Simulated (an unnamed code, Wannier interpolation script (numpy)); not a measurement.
**BeCo: cost and accuracy of the Hall conductivities**

Cheaper and tighter settings are run for BeCo. Which results move, and what do they cost?

Main program and level: unnamed code; PBE, plane waves, spinors with spin–orbit coupling; Wannier interpolation.

### 1. Starting point

The structure is cubic, space group Pm-3m (No. 221). Conventional cell: a = 2.606 Å, b = 2.606 Å, c = 2.606 Å, α = 90.00°, β = 90.00°, γ = 90.00°. Be has 8 Co at 2.26 Å nearest. Co has 8 Be at 2.26 Å nearest. Farther neighbours are not listed.

Structure file:

```cif
data_structure
_symmetry_space_group_name_H-M 'P 1'
_symmetry_Int_Tables_number 1
_cell_length_a 2.6060
_cell_length_b 2.6060
_cell_length_c 2.6060
_cell_angle_alpha 90.000
_cell_angle_beta 90.000
_cell_angle_gamma 90.000
_cell_volume 17.70
loop_
_atom_site_label
_atom_site_type_symbol
_atom_site_fract_x
_atom_site_fract_y
_atom_site_fract_z
_atom_site_occupancy
Be1 Be 0.00000 0.00000 0.00000 1
Co2 Co 0.50000 0.50000 0.50000 1
```

The cell is taken from the Crystallography Open Database. 

### 2. The state with spin–orbit coupling, the unnamed code

Without spin–orbit coupling the anomalous Hall conductivity of a collinear magnet vanishes, so the run uses two-component states. It also sets the energy scale for the windows of the Wannier step. With the coupling on, the direction of the moments lowers the symmetry and decides which components may be finite. A path through the zone is solved too, as a test for the model.

Starting order: parallel moments, majority spin along (0.00, 0.00, 1.00).

File input.yaml:

```yaml
crystal:
  lattice:
    - [2.606, 0.0, 0.0]
    - [0.0, 2.606, 0.0]
    - [0.0, 0.0, 2.606]
  atoms:
    - { symbol: Be, position: [0.0, 0.0, 0.0] }
    - { symbol: Co, position: [0.5, 0.5, 0.5], spin: 2.0, spin_axis: [0.0, 0.0, 1.0] }
kpoints:
  mp_grid: { grid: [7, 7, 7] }
  band_path:
    path:
      - [0.0, 0.0, 0.0]
      - [0.0, 0.5, 0.0]
      - [0.5, 0.5, 0.0]
      - [0.0, 0.0, 0.0]
      - [0.5, 0.5, 0.5]
      - [0.0, 0.5, 0.0]
    npoints: 15
scf:
  occupations: { method: fermi_dirac, width: 0.05 }
  n_extra_bands: 17
  max_iter: 120
hamiltonian:
  xc: pbe
  pseudopotentials: { kind: nc_fr }
magnetization:
  noncollinear: true
  spin_orbit: true
basis:
  ecutwfc: 910.0
output:
  write_bands: true
  eigenvalues: true
checkpoint:
  write: ck
```

Launch:

```console
dft run input.yaml --threads 2 --pin off --max-ram 5120MiB --backend cpu --events-out ev --progress --plain --runs-dir out
```

Numbers of over 12 decimals in the logs are rounded to 6 here.

Output:

```text
Warning: basis.ecutwfc = 910 eV is below the records' recommended 1306.14654 eV, and the density's cutoff is lower with it unless basis.ecutrho_ratio is high enough to keep the records' density cutoff: compare with a run at a higher cutoff
scf.n_extra_bands = 17 over 21 filled bands (N_el = 21.0): the run solves 38 bands
Engine: dft, aarch64-unknown-linux-gnu
Pseudopotentials: kind: nc_fr
[...]
k-point 0: bands = [... 17 lower, 14.7891, 14.8265, 15.1735, 15.2205, 15.2595, 22.5907, 22.5971, 22.6723, ... 13 higher]
  k-point 1: bands = [... 17 lower, 14.5751, 14.8160, 14.9046, 14.9990, 15.2559, 20.7568, 20.7789, 23.2934, ... 13 higher]
  k-point 2: bands = [... 17 lower, 14.0562, 14.3617, 14.4277, 14.8793, 15.2942, 17.9725, 18.0937, 24.9901, ... 13 higher]
  k-point 39: bands = [... 17 lower, 15.2830, 15.5759, 15.5866, 18.6161, 18.7387, 20.7214, 20.7343, 20.8348, ... 13 higher]
[key lines of the parts left out:]
SCF converged after 21 iterations
Magnetization: |M| = 0.3200 μB,  M = (+0.0000, -0.0000, +0.3200) μB
Free energy (F): -4543.118141 eV
Fermi energy:    15.072135 eV
```

It took 29 s on 2 threads of Arm Neoverse V1, shared host; peak memory 0.37 GiB.

Read from the output:

```yaml
fermi_energy: 15.07 eV
magnetization: 0.3200 μB
```

The largest moment ends at 0.33 μB, far under the largest typed one.

The cutoff lies under the one recommended for these potentials, to save time; total energies need not be converged at it.

### 3. Wannier functions

The dense sums are done on a tight-binding model made from this coarse mesh. The frozen window covers the Fermi energy, where the model has to be best; the outer window reaches high to give the trial orbitals states to project on.

Trial orbitals: Be 2s, Be 2p, Co 4s, Co 4p and Co 3d (26 spinor functions). The windows are counted from the Fermi energy of the run before: outer to 48.0 eV above it, frozen to 2.0 eV.

input.yaml, the sections that differ from step 2:

```yaml
kpoints:
  mp_grid: { grid: [7, 7, 7] }
checkpoint:
  read: ck
  post_process_only: true
output:
  wannier:
    kmesh: [4, 4, 4]
    projections:
      - { species: Be, l: s, shell: 2 }
      - { species: Be, l: p, shell: 2 }
      - { species: Co, l: s, shell: 4 }
      - { species: Co, l: p, shell: 4 }
      - { species: Co, l: d, shell: 3 }
    seedname: w
    disentanglement:
      window: [5.34, 63.07]
      frozen_window: [5.34, 17.07]
      conv_tol: 1.0e-07
      mix: 1.0
    minimise: true
    conv_tol: 1.0e-05
    max_iter: 1500
    write_tb: true
    ahc: { kmesh: [20, 20, 20], sigma_tolerance_s_per_cm: 10.0 }
# crystal, scf, hamiltonian, magnetization, basis: as in step 2
```

Output:

```text
[...]
Be: the file doesn't list 2p, so it is added from the neutral free atom
Co: the file doesn't list 4p, so it is added from the neutral free atom
[...]
Crystal: 2 atoms, lattice volume = 17.698 Å³
Basis set: ecut = 910 eV, 1141 PW (Γ)
Bands: 38, of which v1, the nominal top of the filled ones, is band 21 counted from 1 (20 counted from 0)
Symmetry: 8 space group operations + 8 with time reversal
[...]
WARN: <dir> 346 periodic images of 282 elements of H(R) lie 4.88e-4 to 1.95e-3 Å beyond their element's nearest image, near the 9.77e-4 Å window within which an element is shared among its images; whether they share it moves the interpolated H(k) by 5.1e-3 eV (Frobenius norm, root mean square over the Brillouin zone); at the model's own mesh points H(k) does not change
[key lines of the parts left out:]
Magnetization: |M| = 0.3200 μB,  M = (-0.0000, -0.0000, +0.3200) μB
Free energy (F): -4543.118141 eV
Fermi energy:    15.072135 eV
```

It took 75 s on 2 threads; peak memory 0.49 GiB; 2.4 min of CPU time.

Read from the output:

| Item | Value |
| --- | --- |
| gauge-invariant spread | 13.38 Å² |
| total spread | 17.42 Å² |
| line searches of the spread | 77 |
| subspace iterations | 38 |
| mean miss of frozen states between mesh points | 0.01834 eV |

The run warns that some states missed the solver's threshold; the test on the path below shows whether that reached the model.

### 4. Sums over the zone

Now the model is summed over the zone. Several meshes show the convergence; the finer ones use the symmetry of the state to skip equivalent points.

A script picks the subspace from the projections, lowers the spread by a short descent, and takes spin and orbital operators from the orthonormalised projections. Pairs of states closer than 0.02 eV are damped in the spin and orbital sums (the key broadening serves the optics alone). Meshes are rounded to multiples of the Wannier mesh, and the results are averaged over the point group, which imposes its zeros and equalities. The tops of the windows are set anew from the energies on the Wannier mesh. Vectors are given as (σ_yz, σ_zx, σ_xy). The axis is that of the majority spin, which the programs print as a positive magnetization (up less down electrons); the magnetic moment of electrons points against their spin, so papers that count along it give the other sign.

File berry.in:

```
seed = w
model = projections
fermi_energy = 15.07213
temperature = 200
threads = 2
electrons = 11
moments = 0.000 -0.000 0.009  -0.000 -0.000 0.328
meshes = 20 20 20  44 44 44  68 68 68
reduce_mesh = true
outer_window = 5.34 61.36
frozen_window = 5.34 17.07
subspace_iterations = 15
spread_steps = 150
start = atomic
broadening = 0.2
plane = -0.0 -0.5 -0.5  0 1 0  0 0 1
plane_points = 61
node_window = 0.2
node_mesh = 14
tight_binding_limit = true
bands_file = bands.tsv
path = 0 0 0  0 0.5 0  0.5 0.5 0  0 0 0  0.5 0.5 0.5  0 0.5 0
check_window = 1.5
```

Launch:

```console
python berry.py berry.in
```

Output:

```text
Wannier interpolation of Berry-phase quantities

 bands 62, functions 26, k-points 64 (4 4 4), neighbours 6
 states in the outer window: 42 to 51; frozen: 10 to 14
 subspace: Omega_I = 13.4684 A^2 after 15 iterations; least singular value of the projections 1.06e-01; spread descent 46 steps; share on the trial orbitals 0.9892
 total spread 21.7948 A^2
   n      centre (A)                     spread (A^2)
   1    0.0000    0.0000    0.0000     0.9042
   2    0.0000    0.0000    0.0000     0.9050
   3    0.0000    0.0000    0.0000     0.7661
   4    0.0000    0.0000    0.0000     0.7689
   5    0.0000    0.0000    0.0000     0.7662
   6    0.0000    0.0000    0.0000     0.7690
[...]
sums are averaged over 16 operations of the point group (8 with time reversal)
 Fermi level of the model for 11 electrons at 200 K: 14.9836 eV (-89 meV from the typed one)

 bands on the path within 1.5 eV of the Fermi level: miss against the run's own, r.m.s. 30.8 meV, largest 248 meV (973 levels)
 model ready after 6 s

 anomalous Hall conductivity at the Fermi level (S/cm)
   mesh            T = 0: yz          zx          xy    |  T: yz          zx          xy       seconds   points summed
   20   20   20          0.0         0.0       212.4  |         0.0         0.0       227.8       5.0      8000
   44   44   44          0.0         0.0       193.5  |         0.0         0.0       251.1       5.1      8064
   68   68   68          0.0         0.0       203.1  |         0.0         0.0       210.4      16.0     25920
 mesh 20 20 20: spin Hall z:xy x:yz y:zx     144.2     375.9     263.9; orbital     973.1     844.3     793.7; Nernst   0.000   0.000  -0.207
 mesh 44 44 44: spin Hall z:xy x:yz y:zx     120.5     186.5      68.1; orbital     906.6     915.1     914.1; Nernst   0.000   0.000  -1.024
 mesh 68 68 68: spin Hall z:xy x:yz y:zx     132.6     172.0      85.2; orbital     898.6     877.1     884.3; Nernst   0.000   0.000   0.045
 without the off-diagonal position elements, mesh 44 44 44, at T:         0.0         0.0       251.2
 largest part removed by the averaging on the shifted mesh 20 20 20 (noise of model and mesh): ahc 2, shc 39, ohc 90

 at the Fermi level, T = 200 K: states below 11.000, density of states 1.841 /eV a cell
 anomalous Nernst conductivity yz zx xy (A/(m K)):     0.000     0.000     0.045
 plasma energies xx yy zz (eV):    7.008    7.008    7.006
 spin moment of the model (muB):    0.000    0.000    0.385
 orbital moment about the atoms (muB):   0.0000   0.0000   0.0381
 spin Hall conductivity ((hbar/e) S/cm); rows current, columns field
   x         0.0        0.0        0.0
             0.0        0.0      172.0
             0.0      -85.2        0.0
   y         0.0        0.0     -172.0
             0.0        0.0        0.0
            85.2        0.0        0.0
   z         0.0      132.6        0.0
          -132.6        0.0        0.0
             0.0        0.0        0.0
 orbital (atom-centred) Hall conductivity ((hbar/e) S/cm); rows current, columns field
   x         0.0        0.0        0.0
             0.0        0.0      877.1
             0.0     -884.3        0.0
   y         0.0        0.0     -877.1
             0.0        0.0        0.0
           884.3        0.0        0.0
   z         0.0      898.6        0.0
          -898.6        0.0        0.0
             0.0        0.0        0.0
[...]
curvature map on 61 x 61 points: largest |Omega| x y z (A^2)        0.0        2.3        7.8

 touching points of neighbouring bands within 0.2 eV: 15 found (4 s; the search isn't exhaustive)
    k (fractional)              lower band  E-EF (eV)  Chern number
  -0.0441  -0.0695   0.0000       10       0.135 line or unresolved
  -0.1172   0.0316   0.0000       10       0.029 line or unresolved
   0.0316  -0.1172   0.0000       10       0.029 line or unresolved
   0.0996   0.0337   0.0000       10       0.077 line or unresolved
   0.0337   0.0996   0.0000       10       0.077 line or unresolved
   0.0478   0.1659   0.0000       10      -0.132 line or unresolved
   0.1659   0.0478   0.0000       10      -0.132 line or unresolved
  -0.0001   0.0001   0.1700        9      -0.190 line or unresolved
   0.0679   0.1788   0.0000       10      -0.178 line or unresolved
   0.1788   0.0680   0.0000       10      -0.178 line or unresolved
  -0.1224  -0.0315   0.0000       10       0.014 line or unresolved
  -0.0315  -0.1224   0.0000       10       0.014 line or unresolved
  -0.0974   0.0341   0.0000       10       0.082 line or unresolved
   0.0341  -0.0974   0.0000       10       0.082 line or unresolved
   0.1587   0.1594  -0.5000       11      -0.123 line or unresolved

 done after 41 s
```

The job ended after 42 s (2 threads; peak memory 0.21 GiB).

Counting electrons on the dense mesh moves the Fermi energy by -89 meV from the typed one; the mesh and smearing of the self-consistent run and the miss of the model all enter. All sums of the script use the moved value.

The model follows the run's bands within 1.5 eV of the Fermi energy to 31 meV r.m.s. and 248 meV at worst, inside the 50 and 400 meV that were set as limits.

On the meshes from coarse to fine the Hall conductivity along the spin axis at 200 K reads 228, 251 and 210 S/cm. The last step changes it by about 19 %, so the sum is not converged.

On the meshes from coarse to fine the spin Hall component z:xy at 200 K reads 144, 120 and 133 (hbar/e) S/cm. The last step changes it by about 9 %.

T = 200 K, mesh [68, 68, 68]. Table of anomalous Hall conductivity, xy by shift of the Fermi energy, zero at the neutral filling:

```
shift of the Fermi energy (eV)  anomalous Hall conductivity, xy (S/cm)
                         -1.50                                    -744
                         -1.40                                    -540
                         -1.35                                    -316
                         -1.25                                     470
                         -1.20                                     498
                         -1.10                                     631
                         -1.00                                     264
                         -0.95                                   -88.6
                         -0.85                                    -549
                         -0.75                                    -785
                         -0.70                                   -1054
                         -0.60                                   -1410
                         -0.55                                   -1272
                         -0.45                                    -922
                         -0.35                                    -535
                         -0.30                                    -309
                         -0.20                                     142
                         -0.10                                     219
                         -0.05                                     229
                          0.00                                     210
                          0.05                                     223
                          0.10                                     211
                          0.20                                     137
                          0.30                                    36.2
                          0.35                                   -14.5
                          0.45                                    -7.3
                          0.55                                   -79.9
                          0.60                                   -55.2
                          0.70                                    -0.3
                          0.75                                    47.4
                          0.85                                    49.5
                          0.95                                    66.6
                          1.00                                    48.4
                          1.10                                    55.8
                          1.20                                    24.1
                          1.25                                    35.4
                          1.35                                    11.4
                          1.40                                     4.9
                          1.50                                    25.6
```

T = 200 K, mesh [68, 68, 68]. The spin Hall conductivity, z:xy by shift of the Fermi energy, zero at the neutral filling:

```
shift of the Fermi energy (eV)  spin Hall conductivity, z:xy ((hbar/e) S/cm)
                         -1.50                                          -668
                         -1.40                                          -522
                         -1.35                                          -466
                         -1.25                                          -496
                         -1.20                                          -492
                         -1.10                                          -655
                         -1.00                                          -912
                         -0.95                                          -888
                         -0.85                                          -716
                         -0.75                                          -707
                         -0.70                                          -646
                         -0.60                                          -444
                         -0.55                                          -294
                         -0.45                                          -161
                         -0.35                                         -85.5
                         -0.30                                         -29.5
                         -0.20                                          52.5
                         -0.10                                           113
                         -0.05                                           110
                          0.00                                           133
                          0.05                                           125
                          0.10                                           120
                          0.20                                          87.4
                          0.30                                            51
                          0.35                                          46.4
                          0.45                                          88.1
                          0.55                                           102
                          0.60                                          87.8
                          0.70                                           106
                          0.75                                          99.4
                          0.85                                           121
                          0.95                                            91
                          1.00                                          61.3
                          1.10                                          84.3
                          1.20                                          38.2
                          1.25                                          50.6
                          1.35                                          43.9
                          1.40                                          30.8
                          1.50                                          57.8
```

### 5. Self-consistent run, the unnamed code

The chain is run anew with the cutoff, the self-consistent mesh, the Wannier mesh and the top of the frozen window raised together, so their effects aren't told apart.

Starting order: parallel moments, majority spin along (0.00, 0.00, 1.00).

input.yaml, the sections that differ from step 3:

```yaml
kpoints:
  mp_grid: { grid: [8, 8, 8] }
  band_path:
    path:
      - [0.0, 0.0, 0.0]
      - [0.0, 0.5, 0.0]
      - [0.5, 0.5, 0.0]
      - [0.0, 0.0, 0.0]
      - [0.5, 0.5, 0.5]
      - [0.0, 0.5, 0.0]
    npoints: 15
basis:
  ecutwfc: 1040.0
output:
  write_bands: true
  eigenvalues: true
checkpoint:
  write: ck
# crystal, scf, hamiltonian, magnetization: as in step 3
```

Launch:

```console
dft run input.yaml --threads 2 --pin off --max-ram 5120MiB --backend cpu --events-out ev --progress --plain --runs-dir out
```

Output:

```text
[...]
Crystal: 2 atoms, lattice volume = 17.698 Å³
Basis set: ecut = 1040 eV, 1357 PW (Γ)
Bands: 38, of which v1, the nominal top of the filled ones, is band 21 counted from 1 (20 counted from 0)
Symmetry: 8 space group operations + 8 with time reversal
[...]
k-points: 75 of 512 (time reversal used)
[...]
k-point 0: bands = [... 17 lower, 14.7594, 14.7981, 15.2495, 15.2950, 15.3342, 22.5806, 22.5941, 22.6574, ... 13 higher]
  k-point 1: bands = [... 17 lower, 14.5962, 14.7705, 15.0302, 15.1160, 15.3082, 21.1166, 21.1276, 23.1247, ... 13 higher]
  k-point 2: bands = [... 17 lower, 14.1611, 14.5664, 14.6243, 14.8295, 15.3433, 18.5757, 18.7137, 24.4966, ... 13 higher]
  k-point 74: bands = [... 17 lower, 15.4528, 15.9654, 15.9658, 21.5082, 21.5175, 21.7247, 21.7343, 21.7433, ... 13 higher]
[key lines of the parts left out:]
SCF converged after 18 iterations
Magnetization: |M| = 0.4258 μB,  M = (-0.0000, +0.0000, +0.4258) μB
Free energy (F): -4543.968525 eV
Fermi energy:    15.088081 eV
```

Elapsed: 49 s, on 2 threads; peak memory 0.49 GiB.

Numbers from this step:

| Item | Value |
| --- | --- |
| Fermi energy | 15.09 eV |
| magnetization | 0.4258 μB |

The largest moment ends at 0.45 μB, far under the largest typed one.

Against the run before, the free energy moves by -425 meV an atom.

(Part 1 of 3 ends here.)

[Logs and program files are shortened in this print: banners, set-up blocks, solver, clock and traceback lines can be left out without a mark of their own.]

[Logs are printed without paths, hosts, clocks, repeated set-up lines and the standing remarks that a program may print on its own settings, such as how far it seeks lower states.]

[Hosts, paths, dates, database ids (printed as entryN), source tags and the programs' standing remarks are cut or masked in the printed files.]

[Where a cell is said to come from a database of computed structures, the database is the Materials Project.]

[Lattice constants of own cells that a recipe calls measured were typed without a cited source.]
